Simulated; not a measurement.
# AlN (F-43m): Al_i (6-fold void), q = +2, part 2 of 2

How does the lattice of AlN (F-43m) respond to Al_i (6-fold void) at charge +2, and which states lie at the filling edge? The model is a cell of 54 host atoms with 1 Al put in.

Plane-wave PAW DFT, r2SCAN; relaxation and single points of a defect supercell at fixed charge in a uniform background.

So far: Starting point; Relaxing the atoms, r2SCAN.

## Step 3: Levels and charges at this geometry

Level of this step: plane-wave PAW DFT, r2SCAN; single point of a charged defect supercell on the structure relaxed with r2SCAN.

Defect states can disperse in a cell of this size, so the energy is taken again at a 2×2×2 shifted mesh, on the relaxed structure. This run also reports how far each state near the gap is spread, and the spin density at the nuclei.

The sampling is now a 2×2×2 shifted mesh.

qp2_M1.point/input.yaml reads:

```yaml
crystal:
  checkpoint: "../qp2_M1.relax.run"
  host: checkpoint
total_charge: 2
basis:
  ecutwfc: 500
  xc_grid: 2
hamiltonian:
  xc: r2scan
kpoints:
  mp_grid: { grid: [2, 2, 2], shift: [0.5, 0.5, 0.5] }
magnetization:
  spin_polarized: true
  initial_magnetization: 1
  spin_locking: { lock_magnetization: hard }
scf:
  occupations: { method: fermi_dirac, width: 0.01 }
  max_iter: 60
output:
  forces: true
  eigenvalues: true
  charged_corrections:
    epsilon: 4.64
    static_epsilon: 8.52
    defect_position: [0.875, 0.208333, 0.208333]
  eigenstates: { localisation: true }
  populations: true
  efg: {}
checkpoint:
  read: "../qp2_M1.relax.run"
  write: "../qp2_M1.point.run"
  compress: false
  write_wavefunctions: false
  write_every: 100000
```

Run with:

```sh
> dft run input.yaml --threads 4 --pin off --max-ram 7536MiB --backend cpu --events-out ev --progress --plain --runs-dir out
```

Numbers of over 12 decimals in the logs are rounded to 6 here.

What it wrote:

```text
[...]
crystal.checkpoint: the structure is that of <dir>, a `relax` run, at its step 11: its result, under r2scan at a charge of 2 e; 55 atoms read, 0 with a starting moment; crystal.structure_sha256 for this input is
[...]
Crystal: 55 atoms, lattice volume = 563.217 Å³
Basis set: ecut = 500 eV, 14331 PW (Γ), exchange–correlation on 144×144×144 points (8 copies of the dense FFT grid, shifted against one another)
Bands: 164, of which v1, the nominal top of the filled ones, is band 109 counted from 1 (108 counted from 0)
Symmetry: 1 space group operations
[...]
k-points: 4 of 8 (time reversal used)
[...]
Stability of the state it starts from, as read at its close in the collinear treatment: not read, because the mixer in use, unlike msr1, does not test its closes by its own steps (another_mixer); its run was given moments
Starting moments: Σ|m| = 1 μB on 55 of 55 sites; this step starts from the density that it was given
[...]
SCF iter  12: F=-25621.391565 eV  HF=-25621.391565 eV  |F-HF|=1.67e-10  |Δ(HF+E_count)|=   5.13e-9  Δρ=4.49e-7 (↑4.49e-7 ↓4.05e-7)  dr2=2.83e-9  dr2_τ=3.62e-11  dr2_m=1.56e-10  M=1.000 μB ∫|m|=1.078 μB  ethr=9.53e-12  ⟨swp⟩=2.5  Hψ=2216  notcnv=0
SCF 1 converged in 12 iterations: F = -25621.391565 eV  dr2 = 2.83e-9
[...]
this state was not tested for a lower state beside it, because the mixer in use, unlike msr1, does not test its closes by its own steps (another_mixer; see scf.mixing.algorithm and scf.lower_state_search)
SCF converged after 12 iterations
Magnetization: 1.0000 μB (109.0000 up, 108.0000 down)
Absolute magnetization: 1.0790 μB (∫|ρ↑−ρ↓|, with the PAW one-centre terms)
[...]
Per-site moments (μB) at R_I (Å): [(0.00306515, 0.746920), (0.020560, 0.757813), (0.0045026, 0.746321), [... 52 left out ...]
Free energy (F): -25621.391565 eV
[...]
Internal energy: -25621.391565 eV  (E = F + TS)
E sigma→0 (E₀):  -25621.391565 eV
Fermi energy:    10.960384 (↑ 11.155884, ↓ 9.026160) eV
[...]
--- Forces (eV/Å), atoms counted from 1 ---
  atom   1  Al    -0.02897800    -0.06599174    -0.06580015
  atom   2  N      0.37733069     0.03392513     0.03495425
  atom   3  Al    -0.21077799     0.42866405    -0.20821086
  [... 3 atoms left out ...]
  atom   7  Al    -0.21017716    -0.20933445     0.43078826
  [... 1 atom left out ...]
  atom   9  Al     0.24740943     0.24815097     0.24990156
  [... 28 atoms left out ...]
  atom  38  N     -0.06316214    -0.06302893    -0.06199697
  [... 1 atom left out ...]
  atom  40  N      0.03378572     0.03380919     0.37725447
  [... 3 atoms left out ...]
  atom  44  N      0.03310562     0.37738537     0.03473587
  atom  45  Al     0.42889746    -0.20894025    -0.20864491
  atom  46  N     -0.32630798    -0.00869082    -0.00770476
  [... 8 atoms left out ...]
  atom  55  Al    -0.36133223    -0.36056794    -0.36048176
  max |Σ_I F_I| component: 7.64e-2 eV/Å
--- PAW observables at the nuclei: V_zz in 10²¹ V/m², potentials from the cell's mean, atoms counted from 1 ---
  [... 2 lines on atoms farther from the defect left out ...]
  atom   2  N  V_zz =    +0.618302   η = 0.9213   by run symmetry: allowed
            electrostatic potential = -515.672837 V   contact ρ = 1409.836056 e/Å³   contact ρ_s (e/Å³): all electrons +0.561993, valence +0.562263
  atom   3  Al V_zz =    +4.359639   η = 0.9869   by run symmetry: allowed
[...]
atom   7  Al V_zz =    +4.359334   η = 0.9867   by run symmetry: allowed
[...]
atom   9  Al V_zz =    +0.371476   η = 0.0059   by run symmetry: allowed
[...]
atom  38  N  V_zz =    +0.748603   η = 0.0011   by run symmetry: allowed
[...]
atom  40  N  V_zz =    +0.616623   η = 0.9228   by run symmetry: allowed
[...]
atom  44  N  V_zz =    +0.617686   η = 0.9217   by run symmetry: allowed
[...]
atom  45  Al V_zz =    +4.359294   η = 0.9868   by run symmetry: allowed
[...]
atom  46  N  V_zz =    -0.426965   η = 0.2504   by run symmetry: allowed
[...]
atom  55  Al V_zz =    -0.704716   η = 0.0008   by run symmetry: allowed
[...]
--- Charged-cell corrections in eV (Makov–Payne, q = +2.000 e, ε = 4.640 of the electrons, 8.520 with the ions) ---
[...]
E_corr1          = +2.170758  (monopole, q²α_M/2εL)
  F Makov-Payne    = n/a  (the rows are of the electrons' constant alone; dft place-levels tells what screens the charge)
[...]
--- Band table (eV; the first three rows and the last of 8) ---
[...]
[... further k-points left out ...]
--- Löwdin populations: 55 sites ---
  site symbol       q [e]    m [muB]
     0     Al      1.8352     0.0261
     1      N      5.9898     0.0301
     2     Al      1.8582     0.0506
  [... 3 atoms left out ...]
     6     Al      1.8582     0.0506
  [... 1 atom left out ...]
     8     Al      1.8472     0.0467
  [... 28 atoms left out ...]
    37      N      6.0021     0.0099
  [... 1 atom left out ...]
    39      N      5.9899     0.0301
  [... 3 atoms left out ...]
    43      N      5.9898     0.0301
    44     Al      1.8582     0.0506
    45      N      6.0594     0.0150
  [... 8 atoms left out ...]
    54     Al      2.0477     0.1382
  spilling = 0.009128 (of n_electrons = 217.000000)
```

Run time: 2.1 min. Hardware: 4 threads of Arm Neoverse V1, shared host; peak memory 2.9 GiB; 8.2 min of CPU time.

Under r2SCAN at a 2×2×2 shifted mesh the largest force component on this structure is 0.43 eV/Å, so it isn't at rest in these settings.

States next to the filling edge at the first k-point, on the run's own zero (eigenstates.tsv). The participation number counts the atoms that a state is spread over, of 55; bands count from 0.

```csv
spin,band,energy (eV),occupation,participation,largest share on,share
down,102,6.574,1.00,15.6,N36,0.17
down,103,6.610,1.00,25.2,N18,0.06
down,104,6.656,1.00,28.8,N36,0.08
down,105,6.656,1.00,28.8,N36,0.08
down,106,6.926,1.00,20.3,N18,0.12
down,107,6.926,1.00,20.3,N30,0.11
down,108,11.833,0.00,46.4,Al55,0.04
down,109,11.833,0.00,46.4,Al55,0.04
down,110,11.835,0.00,36.3,Al55,0.07
down,111,12.051,0.00,49.7,N38,0.04
down,112,12.640,0.00,44.2,Al3,0.04
up,103,6.607,1.00,25.0,N18,0.06
up,104,6.651,1.00,28.9,N36,0.08
up,105,6.651,1.00,28.9,N36,0.08
up,106,6.921,1.00,20.0,N18,0.12
up,107,6.921,1.00,20.0,N30,0.12
up,108,10.802,1.00,18.3,Al55,0.13
up,109,11.754,0.00,46.7,Al55,0.04
up,110,11.754,0.00,46.7,Al55,0.04
up,111,11.997,0.00,47.3,N38,0.05
up,112,12.490,0.00,48.5,Al37,0.04
up,113,12.545,0.00,43.7,Al41,0.04
```

Under r2SCAN at the first k-point of a 2×2×2 shifted mesh, the highest filled state is spin up, spread over 18 of 55 atoms, and the lowest empty one, 0.95 eV above it, is spin up, spread over 47 of 55 atoms.

Löwdin populations of the atoms near the centre, and their excess over far atoms of the same element, which can also hold differences between inequivalent host sites (the log counts sites from 0):

```csv
atom,distance from the centre (Å),electrons,excess
Al55,0.86,2.048,0.198
N40,1.81,5.990,-0.058
N44,1.81,5.990,-0.058
N2,1.81,5.990,-0.058
Al45,1.97,1.858,0.008
Al3,1.98,1.858,0.008
Al7,1.98,1.858,0.008
N38,2.71,6.002,-0.046
```

The atoms' spheres hold 0.18 of the 1 μB, none over 0.03 μB.

Contact couplings A = (2/3) μ0 ge μB gN μN ρs / (2S h), for each element's most abundant magnetic isotope:

```csv
atom,isotope,distance from the centre (Å),contact spin density (e/Å³),A (MHz)
Al55,27Al,0.86,0.263,45.4
N2,14N,1.81,0.562,26.9
N40,14N,1.81,0.562,26.9
N44,14N,1.81,0.562,26.9
Al39,27Al,3.03,0.0776,13.4
Al43,27Al,3.03,0.0776,13.4
Al1,27Al,3.03,0.0775,13.4
Al19,27Al,3.62,0.0583,10.1
Al49,27Al,3.61,0.0583,10.1
Al41,27Al,3.61,0.0582,10.1
```

From the caveats of place-levels on the r2SCAN run of this state at a 2×2×2 shifted mesh, each cut to its opening words:

- charge +2 (1 μB): how wide its charge is, is not read beside other atoms or cores, and a band state would take no correction
- charge +2 (1 μB): its alignment with the host at atomic sites is doubtful: the mean over the far sites moves by -0.0743 eV from their farther parts to their nearer, more than [...]
- charge +2 (1 μB): the host's ions (past the first shell or, of a walk that freed a part, those that it held) aren't shown at rest: they stand up to 0.214 Å off their sites, 1.62 [...]
- charge +2 (1 μB): flagged: stability check not made

## Step 4: Summary of results

```yaml
charge: +2
total_moment: 1.00 μB, locked in the input
energy_gained_in_the_first_finished_relaxation_of_this_state_as_set_up: 14.30 eV, from the start as set up
largest_displacement_from_the_places_given_at_the_start: 0.86 Å
neighbours_of_al55: N 1.84, N 1.84, N 1.84, N 1.85, Al 2.34, Al 2.34, Al 2.34 Å
highest_filled_state_at_the_first_k_point: spin up, spread over 18 of 55 atoms
lowest_empty_state_at_the_first_k_point: 0.95 eV above it, spin up, spread over 47 of 55 atoms
```

In words: At charge +2 the cell relaxes by 14.30 eV from its start (a figure that depends in part on that start) in its first finished relaxation; after the last one (r2SCAN) atoms stand up to 0.86 Å from the places given at the start; at the first k-point the highest filled state is spread over 18 of 55 atoms and the lowest empty one lies 0.95 eV above it. place-levels (r2SCAN) holds charge +2 at 1 μB, and puts (+3/+2) at 3.06 eV and (+2/+1) at 3.66 eV above the valence top, with a gap of 3.93 eV. The energy fell by 14.302 eV from the randomly displaced start; against the sites as typed, Al55 ends farthest off, by 0.86 Å, once the mean shift is taken out. Al55 ends 0.86 Å from where it was put, so the defect's name tells the start alone. Against a neutral run at the same places, place-levels reads the difference in charge as wide (2.36 Å where it is widest against the cell, wide from 1.31 Å); the carrier so read can be that of either run. Under r2SCAN the spin or a carrier reads as spread out; as far as it is, those hyperfine couplings shrink as the cell grows and aren't those of a centre alone. What this leaves open: r2SCAN makes the gap too small and tends to spread out bound carriers; force components of up to 0.43 eV/Å remain in a run at the final settings.

[Logs are printed without paths, hosts, clocks, repeated set-up lines and the standing remarks that a program may print on its own settings, such as how far it seeks lower states.]

[Hosts, paths, dates, database ids (printed as entryN), source tags and the programs' standing remarks are cut or masked in the printed files.]

[A defect's name tells the site on which it was built; relaxed atoms can leave that site.]

[For some hosts the program warned that the k-mesh of the response run may be too coarse for force constants and the static dielectric constant; such warnings are not shown here.]
